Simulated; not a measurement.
# MgF2 (P4_2/mnm): B_Mg, q = 0

Wanted: the geometry of B_Mg at charge 0 in MgF2 (P4_2/mnm), and the states that it brings. We take a cell of 72 host atoms with 1 Mg taken out and 1 B put in.

Main program and level: unnamed code; plane-wave PAW DFT, PBEsol; relaxation and single points of a defect supercell.

### Step 1. The starting structure

The cell holds 72 atoms: 23 Mg, 48 F and 1 B. Cell: a = 9.279 Å, b = 9.279 Å, c = 9.191 Å, α = 90.0°, β = 90.0°, γ = 90.0°. It derives from MgF2 (space group P4_2/mnm). Nearest the centre at fractional (0.500, 0.500, 0.667): B68 at 0.00 Å, F15 at 1.99 Å, F71 at 1.99 Å, F28 at 2.00 Å, F54 at 2.00 Å, F34 at 2.00 Å, F48 at 2.00 Å, Mg62 at 3.06 Å.

As a file:

```xyz
72
Lattice="9.2787 0.0000 0.0000 0.0000 9.2787 0.0000 0.0000 0.0000 9.1909" Properties=species:S:1:pos:R:3 pbc="T T T"
Mg    2.3197    2.3197    1.5318
Mg    0.0000    0.0000    0.0000
F     3.2315    3.2315    0.0000
F     3.7276    0.9118    1.5318
F     1.4079    1.4079    0.0000
F     0.9118    3.7276    1.5318
Mg    2.3197    2.3197    4.5955
Mg    0.0000    0.0000    3.0636
F     3.2315    3.2315    3.0636
F     3.7276    0.9118    4.5955
F     1.4079    1.4079    3.0636
F     0.9118    3.7276    4.5955
Mg    2.3197    2.3197    7.6591
Mg    0.0000    0.0000    6.1273
F     3.2315    3.2315    6.1273
F     3.7276    0.9118    7.6591
F     1.4079    1.4079    6.1273
F     0.9118    3.7276    7.6591
Mg    2.3197    6.9591    1.5318
Mg    0.0000    4.6394    0.0000
F     3.2315    7.8709    0.0000
F     3.7276    5.5512    1.5318
F     1.4079    6.0472    0.0000
F     0.9118    8.3669    1.5318
Mg    2.3197    6.9591    4.5955
Mg    0.0000    4.6394    3.0636
F     3.2315    7.8709    3.0636
F     3.7276    5.5512    4.5955
F     1.4079    6.0472    3.0636
F     0.9118    8.3669    4.5955
Mg    2.3197    6.9591    7.6591
Mg    0.0000    4.6394    6.1273
F     3.2315    7.8709    6.1273
F     3.7276    5.5512    7.6591
F     1.4079    6.0472    6.1273
F     0.9118    8.3669    7.6591
Mg    6.9591    2.3197    1.5318
Mg    4.6394    0.0000    0.0000
F     7.8709    3.2315    0.0000
F     8.3669    0.9118    1.5318
F     6.0472    1.4079    0.0000
F     5.5512    3.7276    1.5318
Mg    6.9591    2.3197    4.5955
Mg    4.6394    0.0000    3.0636
F     7.8709    3.2315    3.0636
F     8.3669    0.9118    4.5955
F     6.0472    1.4079    3.0636
F     5.5512    3.7276    4.5955
Mg    6.9591    2.3197    7.6591
Mg    4.6394    0.0000    6.1273
F     7.8709    3.2315    6.1273
F     8.3669    0.9118    7.6591
F     6.0472    1.4079    6.1273
F     5.5512    3.7276    7.6591
Mg    6.9591    6.9591    1.5318
Mg    4.6394    4.6394    0.0000
F     7.8709    7.8709    0.0000
F     8.3669    5.5512    1.5318
F     6.0472    6.0472    0.0000
F     5.5512    8.3669    1.5318
Mg    6.9591    6.9591    4.5955
Mg    4.6394    4.6394    3.0636
F     7.8709    7.8709    3.0636
F     8.3669    5.5512    4.5955
F     6.0472    6.0472    3.0636
F     5.5512    8.3669    4.5955
Mg    6.9591    6.9591    7.6591
B     4.6394    4.6394    6.1273
F     7.8709    7.8709    6.1273
F     8.3669    5.5512    7.6591
F     6.0472    6.0472    6.1273
F     5.5512    8.3669    7.6591
```

Known beforehand: the electronic dielectric constant, (2.03, 2.03, 2.06), and the static one, (5.73, 5.73, 4.84), from a response run on this crystal (DFPT, PBEsol) at that run's own cell.

The cell's shortest repeat is 9.2 Å.

The total moment is held at 1 μB.

### Step 2. Relaxing the atoms, PBEsol

Random displacements of about 0.05 Å break the site symmetry at the start, so that the relaxation can reach a distorted minimum if there is one. Forces are taken at one point at (¼, ¼, ¼). The electron count is odd, so at least one spin is unpaired; this run locks the moment at 1 μB.

q0_M1.relax/input.yaml reads:

```yaml
crystal:
  lattice:
    - [4.63936861, 0.0, 0.0]
    - [0.0, 4.63936861, 0.0]
    - [0.0, 0.0, 3.06364118]
  atoms:
    - { symbol: Mg, position: [0.5, 0.5, 0.5] }
    - { symbol: Mg, position: [0.0, 0.0, 0.0] }
    - { symbol: F, position: [0.69653738, 0.69653738, 0.0] }
    - { symbol: F, position: [0.80346262, 0.19653738, 0.5] }
    - { symbol: F, position: [0.30346262, 0.30346262, 0.0] }
    - { symbol: F, position: [0.19653738, 0.80346262, 0.5] }
  supercell: [2, 2, 3]
  defects: [{ substitution: { at: 67, symbol: B } }]
basis:
  ecutwfc: 420
  xc_grid: 2
hamiltonian:
  xc: pbesol
  pseudopotentials: { kind: paw, paw: { folder: soft_1 }, xc_functional: pbe }
kpoints:
  mp_grid: { grid: [1, 1, 1], shift: [0.25, 0.25, 0.25] }
magnetization:
  spin_polarized: true
  initial_magnetization: 1
  spin_locking: { lock_magnetization: hard }
scf:
  occupations: { method: fixed }
  max_iter: 100
output:
  forces: true
  charged_corrections: { epsilon: [2.03, 2.03, 2.06], static_epsilon: [5.73, 5.73, 4.84] }
relax:
  f_tol: 0.02
  max_steps: 80
  random_displacement: { amplitude: 0.05, seed: 4197 }
checkpoint:
  write: "../q0_M1.relax.run"
  compress: false
  write_wavefunctions: true
  write_every: 100000
```

Run with:

```sh
dft run input.yaml --threads 4 --pin off --max-ram 7536MiB --backend cpu --events-out ev --progress --plain --runs-dir out
```

Numbers of over 12 decimals in the logs are rounded to 6 here.

Output:

```text
[... repeated set-up lines and file paths are left out, and long positions are rounded to six places ...]
Engine: dft, aarch64-unknown-linux-gnu
Pseudopotentials: kind: paw
Pseudopotential: Mg, paw, valence charge 10, recommended cutoff 420 eV (normal), soft_1/Mg.paw
Pseudopotential: F, paw, valence charge 7, recommended cutoff 420 eV (normal), soft_1/F.paw
Pseudopotential: B, paw, valence charge 3, recommended cutoff 420 eV (normal), soft_1/B.paw
Functional definition: PBEsol
  exchange = pbesol_x
  correlation = pbesol_c
Crystal: 72 atoms, lattice volume = 791.292 Å³
Basis set: ecut = 420 eV, 15483 PW (Γ), exchange–correlation on 128×128×128 points (8 copies of the dense FFT grid, shifted against one another)
Bands: 357, of which v1, the nominal top of the filled ones, is band 285 counted from 1 (284 counted from 0)
Symmetry: 1 space group operations
k-points: 1
Non-local potential: Mg, projectors of the file, l = 0: 3, l = 1: 2, l = 2: 1
Non-local potential: F, projectors of the file, l = 0: 2, l = 1: 2, l = 2: 1
Non-local potential: B, projectors of the file, l = 0: 2, l = 1: 2, l = 2: 1
PAW form: soft (Blöchl's): semilocal exchange-correlation on the pseudo side does not see the compensation charge
PAW frozen core: Mg, regenerated for the run's functional, and the local potential with it (the file was generated under x = pbe(κ = 0.804, μ = 0.219515), c = pbe(β = 0.066725))
PAW frozen core: F, regenerated for the run's functional, and the local potential with it (the file was generated under x = pbe(κ = 0.804, μ = 0.219515), c = pbe(β = 0.066725))
PAW frozen core: B, regenerated for the run's functional, and the local potential with it (the file was generated under x = pbe(κ = 0.804, μ = 0.219515), c = pbe(β = 0.066725))
PAW one-centre angular grid: Mg, 110 points (default); XC on 64 Gauss nodes
PAW one-centre angular grid: F, 110 points (default); XC on 64 Gauss nodes
PAW one-centre angular grid: B, 110 points (default); XC on 64 Gauss nodes
Initial density: superposition of atomic densities (chi_scale 0.1, normalization cell, long waves kept (reshape's long-wave potential 0.43 eV rms))
Starting moments: Σ|m| = 1 μB on 72 of 72 sites
Initial wavefunctions: pseudopotential atomic-orbital guess
Functional: x = pbesol(κ = 0.804, μ = 0.123457), c = pbesol(β = 0.046)
SCF iter   1: F=—  HF=-82688.105160 eV  |F-HF|=—  |Δ(HF+E_count)|=         —  Δρ=5.88e-2 (↑5.71e-2 ↓5.88e-2)  dr2=8.14e1  dr2_m=2.57e-2  M=1.000 μB ∫|m|=1.001 μB  β_m=0.30  ethr=3.10e-3  ⟨swp⟩=5.0  Hψ=2114  notcnv=0  defer=138
preconditioner: auto → Resta (q_TF=auto, 2.582 Å⁻¹)  ε∞=3.7  [insulator: Δε(μ)=0.734 eV  Ē_g=13.661 eV  n_scr=250 (ndim 8)  ℏωp=22.4 eV  f_vac=0.004  ε∞_Penn≈3.7]
spin=Collinear: Resta preconditioning applied to the charge; magnetization (m = ρ↑ − ρ↓) channel mixes plain (no charge-response kernel on spin).
SCF iter   2: F=—  HF=-82670.740665 eV  |F-HF|=—  |Δ(HF+E_count)|=    1.74e1  Δρ=3.56e-2 (↑3.36e-2 ↓3.56e-2)  dr2=3.11e1  dr2_m=1.41e-1  M=1.000 μB ∫|m|=1.016 μB  β_m=0.50  ethr=3.10e-3  ⟨swp⟩=2.0  Hψ=1292  notcnv=0  defer=136
SCF iter   3: F=—  HF=-82662.456054 eV  |F-HF|=—  |Δ(HF+E_count)|=    8.28e0  Δρ=1.11e-2 (↑1.05e-2 ↓1.11e-2)  dr2=4.71e0  dr2_m=6.88e-3  M=1.000 μB ∫|m|=1.039 μB  β_m=0.62  ethr=3.10e-3  ⟨swp⟩=2.5  Hψ=1295  notcnv=0  defer=140
SCF iter   4: F=—  HF=-82661.203112 eV  |F-HF|=—  |Δ(HF+E_count)|=    1.25e0  Δρ=3.60e-3 (↑3.50e-3 ↓3.60e-3)  dr2=3.85e-1  dr2_m=8.55e-4  M=1.000 μB ∫|m|=1.046 μB  β_m=0.67  ethr=8.27e-4  ⟨swp⟩=3.0  Hψ=1354  notcnv=0  defer=141
SCF iter   5: F=—  HF=-82661.156652 eV  |F-HF|=—  |Δ(HF+E_count)|=   4.65e-2  Δρ=1.72e-3 (↑1.72e-3 ↓1.65e-3)  dr2=7.81e-2  dr2_m=2.47e-4  M=1.000 μB ∫|m|=1.038 μB  β_m=0.68  ethr=6.77e-5  ⟨swp⟩=3.0  Hψ=1045  notcnv=0  defer=141
SCF iter   6: F=—  HF=-82661.160775 eV  |F-HF|=—  |Δ(HF+E_count)|=   4.12e-3  Δρ=5.89e-4 (↑5.71e-4 ↓5.89e-4)  dr2=9.70e-3  dr2_m=4.21e-5  M=1.000 μB ∫|m|=1.036 μB  β_m=0.82  ethr=1.37e-5  ⟨swp⟩=3.0  Hψ=974  notcnv=0  defer=141
SCF iter   7: F=—  HF=-82661.168590 eV  |F-HF|=—  |Δ(HF+E_count)|=   7.82e-3  Δρ=1.55e-4 (↑1.48e-4 ↓1.55e-4)  dr2=5.09e-4  dr2_m=3.80e-6  M=1.000 μB ∫|m|=1.035 μB  β_m=0.87  ethr=1.70e-6  ⟨swp⟩=2.0  Hψ=1058  notcnv=0  defer=141
SCF iter   8: F=—  HF=-82661.168927 eV  |F-HF|=—  |Δ(HF+E_count)|=   3.37e-4  Δρ=1.03e-4 (↑1.01e-4 ↓1.03e-4)  dr2=2.02e-4  dr2_m=5.80e-7  M=1.000 μB ∫|m|=1.035 μB  β_m=0.77  ethr=8.94e-8  ⟨swp⟩=2.0  Hψ=969  notcnv=0  defer=141
SCF iter   9: F=—  HF=-82661.168920 eV  |F-HF|=—  |Δ(HF+E_count)|=   6.95e-6  Δρ=2.19e-5 (↑2.19e-5 ↓2.13e-5)  dr2=1.14e-5  dr2_m=6.55e-8  M=1.000 μB ∫|m|=1.035 μB  β_m=0.77  ethr=3.55e-8  ⟨swp⟩=2.0  Hψ=966  notcnv=0  defer=141
SCF iter  10: F=-82661.168926 eV  HF=-82661.168925 eV  |F-HF|=5.39e-7  |Δ(HF+E_count)|=   4.83e-6  Δρ=7.41e-6 (↑7.41e-6 ↓7.23e-6)  dr2=1.29e-6  dr2_m=9.67e-9  M=1.000 μB ∫|m|=1.035 μB  ethr=1.76e-9  ⟨swp⟩=3.0  Hψ=1802  notcnv=0
SCF 1 converged in 10 iterations: F = -82661.168926 eV  dr2 = 1.29e-6
  greatest PAW one-centre occupation: 1.000 electrons in one spin orbital (limit 2), on the Mg atom at site 55 (counted from 0), in its partial waves of l = 0
relax step   1: F+E_penalty+E_count = -82661.16892565 eV  Δ(F+E_penalty+E_count) = +0.000e0 eV  max|allowed force component| = 9.240e-1 eV/Å  Δτ_max = 0.0000 Å  (10 SCF iters, dr2 threshold 1.00e-5 eV, accepted)
[... the SCF cycles and remarks between the steps are left out from here to the last step ...]
relax step   2: F+E_penalty+E_count = -82661.71753307 eV  Δ(F+E_penalty+E_count) = -5.486e-1 eV  max|allowed force component| = 6.457e-1 eV/Å  Δτ_max = 0.0622 Å  (6 SCF iters, dr2 threshold 5.34e-5 eV, accepted)
relax step   3: F+E_penalty+E_count = -82662.29245803 eV  Δ(F+E_penalty+E_count) = -5.749e-1 eV  max|allowed force component| = 1.003e0 eV/Å  Δτ_max = 0.1395 Å  (7 SCF iters, dr2 threshold 2.61e-5 eV, accepted)
relax step   4: F+E_penalty+E_count = -82662.99049588 eV  Δ(F+E_penalty+E_count) = -6.980e-1 eV  max|allowed force component| = 7.768e-1 eV/Å  Δτ_max = 0.1951 Å  (6 SCF iters, dr2 threshold 1.00e-4 eV, accepted)
relax step   5: F+E_penalty+E_count = -82662.81768493 eV  Δ(F+E_penalty+E_count) = +1.728e-1 eV  max|allowed force component| = 3.798e0 eV/Å  Δτ_max = 0.1939 Å  (6 SCF iters, dr2 threshold 1.00e-4 eV, rejected (line search))
relax step   6: F+E_penalty+E_count = -82663.28022612 eV  Δ(F+E_penalty+E_count) = -2.897e-1 eV  max|allowed force component| = 5.699e-1 eV/Å  Δτ_max = 0.0944 Å  (9 SCF iters, accepted)
relax step   7: F+E_penalty+E_count = -82663.47654664 eV  Δ(F+E_penalty+E_count) = -1.963e-1 eV  max|allowed force component| = 6.397e-1 eV/Å  Δτ_max = 0.1000 Å  (5 SCF iters, dr2 threshold 1.00e-4 eV, accepted)
relax step   8: F+E_penalty+E_count = -82663.72316745 eV  Δ(F+E_penalty+E_count) = -2.466e-1 eV  max|allowed force component| = 2.478e-1 eV/Å  Δτ_max = 0.1500 Å  (6 SCF iters, dr2 threshold 1.00e-4 eV, accepted)
relax step   9: F+E_penalty+E_count = -82663.75775947 eV  Δ(F+E_penalty+E_count) = -3.459e-2 eV  max|allowed force component| = 6.736e-2 eV/Å  Δτ_max = 0.0900 Å  (6 SCF iters, dr2 threshold 9.22e-6 eV, accepted)
relax step  10: F+E_penalty+E_count = -82663.76242905 eV  Δ(F+E_penalty+E_count) = -4.670e-3 eV  max|allowed force component| = 5.032e-2 eV/Å  Δτ_max = 0.0283 Å  (7 SCF iters, accepted)
relax step  11: F+E_penalty+E_count = -82663.76322634 eV  Δ(F+E_penalty+E_count) = -7.973e-4 eV  max|allowed force component| = 2.519e-2 eV/Å  Δτ_max = 0.0079 Å  (6 SCF iters, accepted)
SCF iter   1: F=—  HF=-82663.761407 eV  |F-HF|=—  |Δ(HF+E_count)|=         —  Δρ=1.05e-4 (↑1.05e-4 ↓8.58e-5)  dr2=8.66e-5  dr2_m=1.59e-5  M=1.000 μB ∫|m|=1.021 μB  β_m=0.30  ethr=1.32e-7  ⟨swp⟩=5.5  Hψ=1506  notcnv=0  defer=141
SCF iter   2: F=—  HF=-82663.763253 eV  |F-HF|=—  |Δ(HF+E_count)|=   1.85e-3  Δρ=7.44e-5 (↑7.44e-5 ↓6.03e-5)  dr2=4.17e-5  dr2_m=8.25e-6  M=1.000 μB ∫|m|=1.021 μB  β_m=0.64  ethr=1.52e-8  ⟨swp⟩=2.0  Hψ=1044  notcnv=0  defer=136
SCF iter   3: F=—  HF=-82663.763264 eV  |F-HF|=—  |Δ(HF+E_count)|=   1.12e-5  Δρ=1.09e-5 (↑1.09e-5 ↓9.17e-6)  dr2=1.54e-6  dr2_m=8.23e-8  M=1.000 μB ∫|m|=1.021 μB  β_m=0.60  ethr=7.32e-9  ⟨swp⟩=2.0  Hψ=1103  notcnv=0  defer=137
SCF iter   4: F=—  HF=-82663.763264 eV  |F-HF|=—  |Δ(HF+E_count)|=   7.49e-8  Δρ=2.89e-6 (↑2.89e-6 ↓2.79e-6)  dr2=1.32e-7  dr2_m=1.49e-8  M=1.000 μB ∫|m|=1.021 μB  β_m=0.77  ethr=2.70e-10  ⟨swp⟩=2.5  Hψ=1153  notcnv=0  defer=137
SCF iter   5: F=-82663.763264 eV  HF=-82663.763264 eV  |F-HF|=4.51e-10  |Δ(HF+E_count)|=   5.66e-8  Δρ=7.32e-7 (↑7.32e-7 ↓6.99e-7)  dr2=1.05e-8  dr2_m=3.61e-10  M=1.000 μB ∫|m|=1.021 μB  ethr=1.76e-11  ⟨swp⟩=3.5  Hψ=1861  notcnv=0
SCF 12 converged in 5 iterations: F = -82663.763264 eV  dr2 = 1.05e-8
relax step  12: F+E_penalty+E_count = -82663.76326445 eV  Δ(F+E_penalty+E_count) = -3.811e-5 eV  max|allowed force component| = 1.457e-2 eV/Å  Δτ_max = 0.0032 Å  (5 SCF iters, accepted)
NSCF: frozen V_eff on 1 k-points
the band table was solved once a step of the walk had ended and its energy, with any forces and stress, was formed, with the checks that follow a solve (3002 applications of the Hamiltonian). They found nothing against the state; [...]
SCF converged after 5 iterations
Magnetization: 1.0000 μB (285.0000 up, 284.0000 down)
Absolute magnetization: 1.0210 μB (∫|ρ↑−ρ↓|, with the PAW one-centre terms)
Spin contamination: 0.0018 ħ² per cell (⟨S²⟩ above its minimum at these occupations)
Per-site moments (μB) at R_I (Å): [(5.328043807184764e-5, 0.809886), (7.621063743361396e-6, 0.814872), (0.000205782, 0.807716), [... 69 left out ...]
Free energy (F): -82663.763264 eV
Harris-Foulkes:  -82663.763264 eV  (|F-HF|=4.51e-10)
Internal energy: -82663.763264 eV  (E = F + TS)
E sigma→0 (E₀):  -82663.763264 eV
Fermi energy:    7.092896 (↑ 7.092896, ↓ 2.731063) eV
--- Per-component energies (eV) ---
  E_band       = -9633.948826
  E_kinetic    = 11222.199000
  E_local      = -65466.724402  (includes V_loc(G=0)·N_el)
  E_nonlocal   = 8702.002967
  E_hartree    = 22971.508434
  E_xc         = -4310.645608
  E_vxc        = -5564.059764  (∫ρ·V_xc dr)
  E_paw        = -16258.977415  (= ΣΔE_a)
  E_vpaw       = -4470.410218  (= ΣTr[D̂ρ^β])
  E_aug_tail   = 0.029834  (compensation charges beyond the density's cutoff)
  E_ewald      = -39526.561867
  E_core_change = 3.405792  (= ΣΔE_core)
  E_smearing   = -0.000000  (= −TS)
  E_closure    = 0.000000  (closes the sum)
  Σ components = -82663.763264   (vs F -82663.763264, Δ=0.00e0)
--- Forces (eV/Å), atoms counted from 1 ---
  atom   1  Mg    -0.00132791    -0.00089055    -0.00255073
  atom   2  Mg     0.00041429    -0.00000275     0.00072701
  [... 12 atoms left out ...]
  atom  15  F     -0.00692554    -0.00563780     0.00059165
  [... 12 atoms left out ...]
  atom  28  F     -0.00283035     0.00220250    -0.00534926
  [... 5 atoms left out ...]
  atom  34  F     -0.00123027     0.00118512    -0.00165997
  atom  35  F     -0.00010552    -0.00011577    -0.00008493
  [... 12 atoms left out ...]
  atom  48  F      0.00610582    -0.00372434    -0.00807788
  [... 5 atoms left out ...]
  atom  54  F      0.00322961    -0.00223534    -0.00163182
  [... 1 atom left out ...]
  atom  56  Mg     0.00018082    -0.00166574    -0.00203836
  [... 5 atoms left out ...]
  atom  62  Mg     0.00261470     0.00307658     0.00158366
  [... 5 atoms left out ...]
  atom  68  B      0.00231607     0.00736143     0.01456585
  [... 2 atoms left out ...]
  atom  71  F      0.00251892     0.00257544    -0.00202706
  [... 1 atom left out ...]
  max |Σ_I F_I| component: 2.35e-5 eV/Å
--- Band table (eV) ---
  k-point 0 ↑: bands = ["-68.9071", "-68.7744", "-68.7379", "-68.7150", [... 349 left out ...] "17.6164", "17.6580", "17.6743", "17.7483"]
  k-point 0 ↓: bands = ["-68.9056", "-68.7744", "-68.7365", "-68.7148", [... 349 left out ...] "17.6454", "17.6754", "17.6996", "17.7655"]
--- Relaxed structure (12 steps of the walk, 11 accepted, 0 SCFs on fresh bases) ---
  F+E_penalty+E_count = -82663.76326445 eV   max|allowed force component| = 1.457e-2 eV/Å
  atoms:
    - { symbol: Mg, position: [0.249704, 0.249392, 0.164215] }
    - { symbol: Mg, position: [-0.001377, -0.001684, 0.001149] }
    [... 12 atoms left out ...]
    - { symbol: F, position: [0.361516, 0.361194, 0.642398] }
    [... 12 atoms left out ...]
    - { symbol: F, position: [0.400840, 0.571803, 0.510822] }
    [... 5 atoms left out ...]
    - { symbol: F, position: [0.384044, 0.602458, 0.851013] }
    - { symbol: F, position: [0.148797, 0.654026, 0.665165] }
    [... 12 atoms left out ...]
    - { symbol: F, position: [0.572085, 0.400457, 0.510817] }
    [... 5 atoms left out ...]
    - { symbol: F, position: [0.602672, 0.383655, 0.851035] }
    [... 1 atom left out ...]
    - { symbol: Mg, position: [0.500949, 0.500667, -0.016043] }
    [... 5 atoms left out ...]
    - { symbol: Mg, position: [0.499991, 0.499685, 0.315860] }
    [... 5 atoms left out ...]
    - { symbol: B, position: [0.470005, 0.469641, 0.611545] }
    [... 2 atoms left out ...]
    - { symbol: F, position: [0.661380, 0.661031, 0.662875] }
    [... 1 atom left out ...]
```

Elapsed: 5.1 min, on 4 threads of Arm Neoverse V1, shared host; peak memory 3.1 GiB.

Relaxation path:

| step | energy less that of the first step (eV) | largest force component (eV/Å) |
| --- | --- | --- |
| 1 | 0.0000 | 0.9240 |
| 2 | -0.5486 | 0.6457 |
| 3 | -1.1235 | 1.0034 |
| 4 | -1.8216 | 0.7768 |
| 5 | -1.6488 | 3.7980 |
| 6 | -2.1113 | 0.5699 |
| 7 | -2.3076 | 0.6397 |
| 8 | -2.5542 | 0.2478 |
| 9 | -2.5888 | 0.0674 |
| 10 | -2.5935 | 0.0503 |
| 11 | -2.5943 | 0.0252 |
| 12 | -2.5943 | 0.0146 |

Relaxation step 5 was tried and not accepted.

The atoms that moved most (Å, from the sites as typed, ahead of the random displacement, the mean shift of all atoms taken out):

```csv
atom,dx,dy,dz,length
B68,-0.276,-0.276,-0.503,0.637
F15,0.125,0.125,-0.220,0.282
F48,-0.240,-0.006,0.103,0.262
F28,-0.006,-0.240,0.103,0.261
F54,0.043,-0.162,0.166,0.236
F34,-0.162,0.044,0.166,0.236
Mg62,0.002,0.002,-0.157,0.157
Mg56,0.011,0.012,-0.144,0.145
```

The largest force component ends at 0.0146 eV/Å, within the tolerance of 0.02 eV/Å. The energy fell by 2.59 eV, counted from the randomly displaced start.

Neighbours of B68 at the end:

| atom | distance (Å) |
| --- | --- |
| F15 | 1.451 |
| F48 | 1.472 |
| F28 | 1.472 |
| F71 | 2.555 |
| F54 | 2.645 |
| F34 | 2.646 |
| Mg62 | 2.746 |
| F9 | 3.034 |

Among the atoms that came to bonding distance: F15–B68 1.45 Å (from 1.99); F28–B68 1.47 Å (from 2.00); F48–B68 1.47 Å (from 2.00).

[end of part 1 of 2]

[Logs are printed without paths, hosts, clocks, repeated set-up lines and the standing remarks that a program may print on its own settings, such as how far it seeks lower states.]

[Hosts, paths, dates, database ids (printed as entryN), source tags and the programs' standing remarks are cut or masked in the printed files.]

[A defect's name tells the site on which it was built; relaxed atoms can leave that site.]

[For some hosts the program warned that the k-mesh of the response run may be too coarse for force constants and the static dielectric constant; such warnings are not shown here.]
